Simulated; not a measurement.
## Collinear magnetic orders of CrBr2

Wanted: the moments of CrBr2 and the energy of each order that was tried.

Main program and level: unnamed code; PBEsol with U = 3.5 eV on Cr d; plane-wave spin-polarised DFT, collinear, PAW, self-consistent single point; PAW set soft_1.

## Step 1: Set-up

Symmetry: C2/m, No. 12, monoclinic system. Conventional cell: a = 7.489 Å, b = 3.662 Å, c = 6.507 Å, α = 90.00°, β = 96.41°, γ = 90.00°. Nearest to Cr lie 6 Br at 2.55 to 3.20 Å. Br has 3 Cr at 2.55 to 3.20 Å nearest. Farther neighbours and most contacts between anions are not listed.

Coordinates:

```cif
data_structure
_symmetry_space_group_name_H-M 'C2/m'
_symmetry_Int_Tables_number 12
_cell_length_a 7.4893
_cell_length_b 3.6621
_cell_length_c 6.5067
_cell_angle_alpha 90.000
_cell_angle_beta 96.414
_cell_angle_gamma 90.000
_cell_volume 177.34
loop_
_atom_site_label
_atom_site_type_symbol
_atom_site_symmetry_multiplicity
_atom_site_Wyckoff_symbol
_atom_site_fract_x
_atom_site_fract_y
_atom_site_fract_z
_atom_site_occupancy
Cr1 Cr 2 a 0.00000 0.00000 0.00000 1
Br1 Br 4 i 0.64577 0.00000 0.23323 1
```

## Step 2: Run 1 (ferro +)

A self-consistent run from these starting moments shows which magnetic state they lead to.

All moments start parallel, the simplest order.

The input, input.yaml:

```yaml
crystal:
  lattice:
    - [3.744669, -1.831055, 0.0]
    - [3.744669, 1.831055, 0.0]
    - [-0.726847, 0.0, 6.465946]
  atoms:
    - { symbol: Cr, position: [0.0, 0.0, 0.0], spin: 3.0 }
    - { symbol: Br, position: [0.645774, 0.645774, 0.233228] }
    - { symbol: Br, position: [0.354226, 0.354226, 0.766772] }
magnetization:
  spin_polarized: true
kpoints:
  mp_grid: { grid: [8, 8, 4] }
hamiltonian:
  xc: pbesol
  hubbard:
    sites: [{ species: Cr, l: d, u_eff: 3.5 }]
    projectors: ortho-atomic
  pseudopotentials: { kind: paw, paw: { folder: soft_1 }, xc_functional: pbe }
scf:
  occupations: { method: fermi_dirac, width: 0.05 }
checkpoint:
  write: ground.run
  compress: false
  write_wavefunctions: false
  write_every: 100000
```

Started as:

```
dft run input.yaml --threads 4 --pin off --max-ram 8192MiB --backend cpu --events-out ev --progress --plain --runs-dir out
```

Numbers of over 12 decimals in the logs are rounded to 6 here.

The log of the run:

```text
Engine: dft, aarch64-unknown-linux-gnu
Pseudopotentials: kind: paw
Pseudopotential: Cr, paw, valence charge 14, recommended cutoff 420 eV (normal), soft_1/Cr.paw
Pseudopotential: Br, paw, valence charge 7, recommended cutoff 420 eV (normal), soft_1/Br.paw
Functional definition: PBEsol
  exchange = pbesol_x
  correlation = pbesol_c
Crystal: 3 atoms, lattice volume = 88.670 Å³
Basis set: ecut = 420 eV, 1723 PW (Γ)
Bands: 20, of which v1, the nominal top of the filled ones, is band 14 counted from 1 (13 counted from 0)
Symmetry: 4 space group operations
Space group: C2/m (ITA 12), of the structure as read, at distance tolerance 4.5e-5 Å
Magnetic group: BNS 12.58 (UNI 65), of the structure as read, at distance tolerance 4.5e-5 Å
k-points: 78 of 256
Non-local potential: Cr, projectors of the file, l = 0: 3, l = 1: 2, l = 2: 3, l = 3: 1
Non-local potential: Br, projectors of the file, l = 0: 2, l = 1: 2, l = 2: 2
PAW form: soft (Blöchl's): semilocal exchange-correlation on the pseudo side does not see the compensation charge
PAW frozen core: Cr, regenerated for the run's functional, and the local potential with it (the file was generated under x = pbe(κ = 0.804, μ = 0.219515), c = pbe(β = 0.066725))
PAW frozen core: Br, regenerated for the run's functional, and the local potential with it (the file was generated under x = pbe(κ = 0.804, μ = 0.219515), c = pbe(β = 0.066725))
PAW one-centre angular grid: Cr, 590 points (default); XC on 64 Gauss nodes
PAW one-centre angular grid: Br, 110 points (default); XC on 64 Gauss nodes
Initial density: superposition of atomic densities (chi_scale 0.1, normalization cell, long waves kept (reshape's long-wave potential 0.18 eV rms))
Starting moments: Σ|m| = 3 μB on 1 of 3 sites
Initial wavefunctions: pseudopotential atomic-orbital guess
Functional: x = pbesol(κ = 0.804, μ = 0.123457), c = pbesol(β = 0.046)
SCF iter   1: F=—  HF=-8823.190175 eV  |F-HF|=—  |Δ(HF+E_count)|=         —  Δρ=7.37e-2 (↑7.37e-2 ↓2.11e-2)  dr2=1.11e1  dr2_m=1.08e0  M=4.000 μB ∫|m|=4.530 μB  β_m=1.00  ethr=3.10e-3  ⟨swp⟩=6.1  Hψ=14355  notcnv=0
preconditioner: auto → Resta (q_TF=auto, 2.251 Å⁻¹)  ε∞=4.9  [insulator: Δε(μ)=0.113 eV  Ē_g=8.900 eV  σ=0.050 eV  W_gap=0.51  n_scr=22 (ndim 8)  ℏωp=17.6 eV  f_vac=0.078  D(μ)=0.28/eV (n_scr^D=0)  ε∞_Penn≈4.9]
spin=Collinear: Resta preconditioning applied to the charge; magnetization (m = ρ↑ − ρ↓) channel mixes plain (no charge-response kernel on spin).
SCF iter   2: F=—  HF=-8821.991308 eV  |F-HF|=—  |Δ(HF+E_count)|=    1.20e0  Δρ=1.85e-2 (↑1.85e-2 ↓8.47e-3)  dr2=7.97e-1  dr2_m=5.85e-2  M=4.000 μB ∫|m|=4.496 μB  β_m=1.00  ethr=3.10e-3  ⟨swp⟩=3.0  Hψ=8117  notcnv=0  defer=150
SCF iter   3: F=—  HF=-8822.321467 eV  |F-HF|=—  |Δ(HF+E_count)|=   3.30e-1  Δρ=1.07e-2 (↑1.07e-2 ↓6.68e-3)  dr2=2.96e-1  dr2_m=5.25e-3  M=4.000 μB ∫|m|=4.488 μB  β_m=1.00  ethr=2.84e-3  ⟨swp⟩=2.0  Hψ=4238  notcnv=0  defer=150
SCF iter   4: F=—  HF=-8822.445676 eV  |F-HF|=—  |Δ(HF+E_count)|=   1.24e-1  Δρ=3.06e-3 (↑3.06e-3 ↓1.75e-3)  dr2=1.69e-2  dr2_m=1.23e-3  M=4.000 μB ∫|m|=4.483 μB  β_m=0.30  ethr=1.06e-3  ⟨swp⟩=2.1  Hψ=5716  notcnv=0  defer=150
Mixer restart at iter 4: flushing history
spin-set hold released at iteration 4 (site moments contracting): the magnetisation degrees of freedom join the quasi-Newton model from the next iteration; the mixer history was flushed
SCF iter   5: F=—  HF=-8822.541001 eV  |F-HF|=—  |Δ(HF+E_count)|=   9.53e-2  Δρ=2.78e-3 (↑2.78e-3 ↓1.42e-3)  dr2=1.60e-2  dr2_m=7.43e-4  M=4.000 μB ∫|m|=4.448 μB  β_m=0.65  ethr=6.04e-5  ⟨swp⟩=2.2  Hψ=4965  notcnv=0  defer=150
SCF iter   6: F=—  HF=-8822.660454 eV  |F-HF|=—  |Δ(HF+E_count)|=   1.19e-1  Δρ=3.75e-3 (↑3.75e-3 ↓1.24e-3)  dr2=1.49e-2  dr2_m=1.86e-3  M=4.000 μB ∫|m|=4.396 μB  β_m=0.58  ethr=5.71e-5  ⟨swp⟩=2.2  Hψ=5988  notcnv=0  defer=150
SCF iter   7: F=—  HF=-8822.658673 eV  |F-HF|=—  |Δ(HF+E_count)|=   1.78e-3  Δρ=8.84e-4 (↑8.84e-4 ↓4.38e-4)  dr2=6.25e-4  dr2_m=2.71e-4  M=4.000 μB ∫|m|=4.364 μB  β_m=0.79  ethr=5.32e-5  ⟨swp⟩=2.1  Hψ=6299  notcnv=0  defer=150
SCF iter   8: F=—  HF=-8822.659725 eV  |F-HF|=—  |Δ(HF+E_count)|=   1.05e-3  Δρ=2.22e-4 (↑2.22e-4 ↓1.43e-4)  dr2=5.12e-5  dr2_m=2.16e-5  M=4.000 μB ∫|m|=4.350 μB  β_m=0.89  ethr=2.23e-6  ⟨swp⟩=2.2  Hψ=4547  notcnv=0  defer=150
SCF iter   9: F=—  HF=-8822.659862 eV  |F-HF|=—  |Δ(HF+E_count)|=   1.37e-4  Δρ=5.03e-5 (↑5.03e-5 ↓2.05e-5)  dr2=3.85e-6  dr2_m=6.28e-7  M=4.000 μB ∫|m|=4.344 μB  β_m=0.95  ethr=1.83e-7  ⟨swp⟩=2.1  Hψ=4719  notcnv=0  defer=150
SCF iter  10: F=—  HF=-8822.659869 eV  |F-HF|=—  |Δ(HF+E_count)|=   7.52e-6  Δρ=8.37e-6 (↑6.29e-6 ↓8.37e-6)  dr2=3.63e-7  dr2_m=7.50e-9  M=4.000 μB ∫|m|=4.344 μB  β_m=0.97  ethr=1.38e-8  ⟨swp⟩=2.2  Hψ=4681  notcnv=0  defer=150
SCF iter  11: F=—  HF=-8822.659870 eV  |F-HF|=—  |Δ(HF+E_count)|=   9.46e-7  Δρ=7.19e-6 (↑7.19e-6 ↓2.00e-6)  dr2=1.11e-7  dr2_m=9.40e-9  M=4.000 μB ∫|m|=4.344 μB  β_m=0.99  ethr=3.57e-10  ⟨swp⟩=3.0  Hψ=6568  notcnv=0
SCF iter  12: F=-8822.659871 eV  HF=-8822.659871 eV  |F-HF|=6.05e-9  |Δ(HF+E_count)|=   1.13e-7  Δρ=3.12e-6 (↑3.12e-6 ↓5.87e-7)  dr2=1.06e-8  dr2_m=1.60e-9  M=4.000 μB ∫|m|=4.344 μB  ethr=3.57e-10  ⟨swp⟩=2.0  Hψ=5667  notcnv=0
SCF 1 converged in 12 iterations: F = -8822.659871 eV  dr2 = 1.06e-8
  greatest PAW one-centre occupation: 1.000 electrons in one spin orbital (limit 2), on the Cr atom at site 0 (counted from 0), in its partial waves of l = 0
SCF converged after 12 iterations
Magnetization: 4.0000 μB (16.0000 up, 12.0000 down)
Absolute magnetization: 4.3415 μB (∫|ρ↑−ρ↓|, with the PAW one-centre terms)
Spin contamination: 0.0584 ħ² per cell (⟨S²⟩ above its minimum at these occupations)
Per-site moments (μB) at R_I (Å): [(3.590464, 1.049847), (-0.058020, 1.049847), (-0.058020, 1.049847)]
Free energy (F): -8822.659871 eV
Harris-Foulkes:  -8822.659871 eV  (|F-HF|=6.05e-9)
Internal energy: -8822.659871 eV  (E = F + TS)
E sigma→0 (E₀):  -8822.659871 eV
Entropy (-TS):   -0.000000 eV (-0.000 meV/atom)
Fermi energy:    4.302674 eV
--- Per-component energies (eV) ---
  E_band       = -384.255405
  E_kinetic    = 561.290046
  E_local      = -3038.371662  (includes V_loc(G=0)·N_el)
  E_nonlocal   = 156.855252
  E_hartree    = 1296.006124
  E_xc         = -500.921852
  E_vxc        = -359.815212  (∫ρ·V_xc dr)
  E_hubbard    = 0.980399  (on-site DFT+U / exact-exchange correction)
  E_vhub       = -6.204222  (the Hubbard potential's part of the band-sum identity)
  E_paw        = -5735.507257  (= ΣΔE_a)
  E_vpaw       = -290.016367  (= ΣTr[D̂ρ^β])
  E_aug_tail   = 0.000852  (compensation charges beyond the density's cutoff)
  E_ewald      = -1563.336315
  E_core_change = 0.344542  (= ΣΔE_core)
  E_smearing   = -0.000000  (= −TS)
  E_closure    = 0.000000  (closes the sum)
  Σ components = -8822.659871   (vs F -8822.659871, Δ=0.00e0)
Occupation matrices written to <dir>
```

It took 4.3 s on 4 threads of Arm Neoverse V2, shared host; peak memory 0.52 GiB; 13 s of CPU time.

Site moment by atom:

```csv
atom,site moment (μB)
Cr1,3.59
Br2,-0.06
Br3,-0.06
```

The run ends ferromagnetic, with moments up to 3.59 μB.

## Step 3: Order 2, typed as antiferro q=(0,1/2,0) +−

Wavevectors q are in fractions of the reciprocal vectors of the first cell as typed.

Opposed moments come next; the k mesh has the same density, so that energies compare.

The shells start from the occupation matrices of the lowest run so far, in the hope that the orders share one orbital state.

This order needs a doubled cell of 6 atoms.

The input, input.yaml:

```yaml
crystal:
  lattice:
    - [3.744669, -1.831055, 0.0]
    - [7.489338, 3.66211, 0.0]
    - [-0.726847, 0.0, 6.465946]
  atoms:
    - { symbol: Cr, position: [0.0, 0.0, 0.0], spin: 3.0 }
    - { symbol: Cr, position: [0.0, 0.5, 0.0], spin: -3.0 }
    - { symbol: Br, position: [0.645774, 0.322887, 0.233228] }
    - { symbol: Br, position: [0.645774, 0.822887, 0.233228] }
    - { symbol: Br, position: [0.354226, 0.177113, 0.766772] }
    - { symbol: Br, position: [0.354226, 0.677113, 0.766772] }
magnetization:
  spin_polarized: true
kpoints:
  mp_grid: { grid: [8, 4, 4] }
hamiltonian:
  xc: pbesol
  hubbard:
    occupation_matrices:
      a0_more:
        matrix:
          - [0.9937, 0.0012, 0.0, -0.0001, 0.0]
          - [0.0012, 0.9879, 0.0, -0.0047, 0.0]
          - [0.0, 0.0, 0.5344, 0.0, 0.2804]
          - [-0.0001, -0.0047, 0.0, 0.9905, 0.0]
          - [0.0, 0.0, 0.2804, 0.0, 0.8244]
      a0_less:
        matrix:
          - [0.0334, -0.0061, 0.0, 0.0036, 0.0]
          - [-0.0061, 0.0446, 0.0, 0.0106, 0.0]
          - [0.0, 0.0, 0.1371, 0.0, -0.0663]
          - [0.0036, 0.0106, 0.0, 0.048, 0.0]
          - [0.0, 0.0, -0.0663, 0.0, 0.0716]
    sites:
      - { site: 0, l: d, u_eff: 3.5, starting_ns: [{ spin: up, occupation_matrix: a0_more }, { spin: down, occupation_matrix: a0_less }] }
      - { site: 1, l: d, u_eff: 3.5, starting_ns: [{ spin: up, occupation_matrix: a0_less }, { spin: down, occupation_matrix: a0_more }] }
    projectors: ortho-atomic
  pseudopotentials: { kind: paw, paw: { folder: soft_1 }, xc_functional: pbe }
scf:
  occupations: { method: fermi_dirac, width: 0.05 }
  lower_state_search: "off"
checkpoint:
  write: ground.run
  compress: false
  write_wavefunctions: false
  write_every: 100000
```

The log of the run:

```text
[...]
Crystal: 6 atoms, lattice volume = 177.340 Å³
Basis set: ecut = 420 eV, 3447 PW (Γ)
Bands: 38, of which v1, the nominal top of the filled ones, is band 28 counted from 1 (27 counted from 0)
Symmetry: 2 space group operations
[...]
k-points: 68 of 128
[...]
Starting moments: Σ|m| = 6 μB on 2 of 6 sites
Starting magnetic order: antiferromagnet; a translation exchanges its spin sublattices: spin-degenerate at every k-point
[...]
SCF iter   1: F=—  HF=-17646.717557 eV  |F-HF|=—  |Δ(HF+E_count)|=         —  Δρ=4.69e-2 (↑4.69e-2 ↓4.69e-2)  dr2=1.55e1  dr2_m=1.77e0  M=0.000 μB ∫|m|=8.595 μB  β_m=1.00  ethr=3.10e-3  ⟨swp⟩=6.8  Hψ=10579  notcnv=0  defer=1
[...]
SCF iter  12: F=-17645.320246 eV  HF=-17645.320246 eV  |F-HF|=2.17e-8  |Δ(HF+E_count)|=   4.85e-7  Δρ=1.59e-6 (↑1.59e-6 ↓1.59e-6)  dr2=1.61e-8  dr2_m=1.45e-9  M=0.000 μB ∫|m|=8.583 μB  ethr=1.79e-10  ⟨swp⟩=2.6  Hψ=4881  notcnv=0
SCF 1 converged in 12 iterations: F = -17645.320246 eV  dr2 = 1.61e-8
[...]
SCF converged after 12 iterations
Magnetization: 0.0000 μB (28.0000 up, 28.0000 down)
Absolute magnetization: 8.5775 μB (∫|ρ↑−ρ↓|, with the PAW one-centre terms)
[...]
Per-site moments (μB) at R_I (Å): [(3.577388, 1.049847), (-3.577388, 1.049847), (-0.00841648, 1.049847), (0.00841648, 1.049847), (0.00841648, 1.049847), (-0.00841648, 1.049847)]
Free energy (F): -17645.320246 eV
[...]
Internal energy: -17645.320246 eV  (E = F + TS)
E sigma→0 (E₀):  -17645.320246 eV
Fermi energy:    4.209027 eV
[...]
--- Specified on-site occupations, and those of the state reported ---
  electrons in the specified blocks: 9.3312 specified, 9.3393 found
  site 0 (l=d) ↑: largest change of an orbital's occupation 0.0035; electrons 4.3309 specified, 4.3290 found; spectral distance 0.0009
  site 1 (l=d) ↓: largest change of an orbital's occupation 0.0035; electrons 4.3309 specified, 4.3290 found; spectral distance 0.0009
[...]
Occupation matrices written to <dir>
```

Elapsed: 6 s, on 4 threads; peak memory 0.98 GiB; 23 s of CPU time.

Site moment by atom:

```csv
atom,site moment (μB)
Cr1,3.58
Cr2,-3.58
Br3,-0.01
Br4,0.01
Br5,0.01
Br6,-0.01
```

The run ends antiferromagnetic, with moments up to 3.58 μB, 0.0842 meV an atom below the first run in free energy.

## Step 4: Order 3, typed as antiferro q=(1/2,1/2,0) +−

The density is converged from the given moments; the state reached depends on that start.

The shells start from the occupation matrices of the lowest run so far, in the hope that the orders share one orbital state.

This order needs a doubled cell of 6 atoms.

This run holds the same structure in another cell (a 4.168 → 8.337 Å, b 8.337 → 7.489 Å, α 95.8 → 96.4°, γ 52.1 → 26.1°).

The input, input.yaml:

```yaml
crystal:
  lattice:
    - [7.489338, -3.66211, 0.0]
    - [7.489338, 0.0, 0.0]
    - [-0.726847, 0.0, 6.465946]
  atoms:
    - { symbol: Cr, position: [0.0, 0.0, 0.0], spin: 3.0 }
    - { symbol: Cr, position: [0.5, 0.0, 0.0], spin: -3.0 }
    - { symbol: Br, position: [0.0, 0.645774, 0.233228] }
    - { symbol: Br, position: [0.5, 0.645774, 0.233228] }
    - { symbol: Br, position: [0.0, 0.354226, 0.766772] }
    - { symbol: Br, position: [0.5, 0.354226, 0.766772] }
magnetization:
  spin_polarized: true
kpoints:
  mp_grid: { grid: [4, 8, 4] }
hamiltonian:
  xc: pbesol
  hubbard:
    occupation_matrices:
      a0_more:
        matrix:
          - [0.9932, 0.0014, 0.0, -0.0002, 0.0]
          - [0.0014, 0.9871, -0.0021, -0.0044, 0.0015]
          - [0.0, -0.0021, 0.5349, -0.0009, 0.281]
          - [-0.0002, -0.0044, -0.0009, 0.9905, 0.0007]
          - [0.0, 0.0015, 0.281, 0.0007, 0.8232]
      a0_less:
        matrix:
          - [0.0349, -0.0058, 0.0, 0.0027, -0.0001]
          - [-0.0058, 0.0476, -0.0007, 0.0107, -0.0004]
          - [0.0, -0.0007, 0.1384, -0.0004, -0.0667]
          - [0.0027, 0.0107, -0.0004, 0.0477, -0.0003]
          - [-0.0001, -0.0004, -0.0667, -0.0003, 0.0721]
    sites:
      - { site: 0, l: d, u_eff: 3.5, starting_ns: [{ spin: up, occupation_matrix: a0_more }, { spin: down, occupation_matrix: a0_less }] }
      - { site: 1, l: d, u_eff: 3.5, starting_ns: [{ spin: up, occupation_matrix: a0_less }, { spin: down, occupation_matrix: a0_more }] }
    projectors: ortho-atomic
  pseudopotentials: { kind: paw, paw: { folder: soft_1 }, xc_functional: pbe }
scf:
  occupations: { method: fermi_dirac, width: 0.05 }
  lower_state_search: "off"
checkpoint:
  write: ground.run
  compress: false
  write_wavefunctions: false
  write_every: 100000
```

The log of the run:

```text
[...]
Free energy (F): -17645.327749 eV
[...]
Internal energy: -17645.327749 eV  (E = F + TS)
E sigma→0 (E₀):  -17645.327749 eV
Fermi energy:    4.185618 eV
[...]
--- Specified on-site occupations, and those of the state reported ---
  electrons in the specified blocks: 9.3392 specified, 9.3348 found
[...]
Occupation matrices written to <dir>
[key lines of the parts left out:]
SCF converged after 14 iterations
Magnetization: 0.0000 μB (28.0000 up, 28.0000 down)
```

It took 9.3 s on 4 threads; peak memory 1.1 GiB.

Site moment by atom:

```csv
atom,site moment (μB)
Cr1,3.59
Cr2,-3.59
Br3,0.07
Br4,-0.07
Br5,0.07
Br6,-0.07
```

The run ends antiferromagnetic, with moments up to 3.59 μB, 1.33 meV an atom below the first run in free energy.

[end of part 1 of 2]

[Logs and program files are shortened in this print: banners, set-up blocks, solver, clock and traceback lines can be left out without a mark of their own.]

[Logs are printed without paths, hosts, clocks, repeated set-up lines and the standing remarks that a program may print on its own settings, such as how far it seeks lower states.]

[Hosts, paths, dates, database ids (printed as entryN), source tags and the programs' standing remarks are cut or masked in the printed files.]

[Where a cell is said to come from a database of computed structures, the database is the Materials Project.]
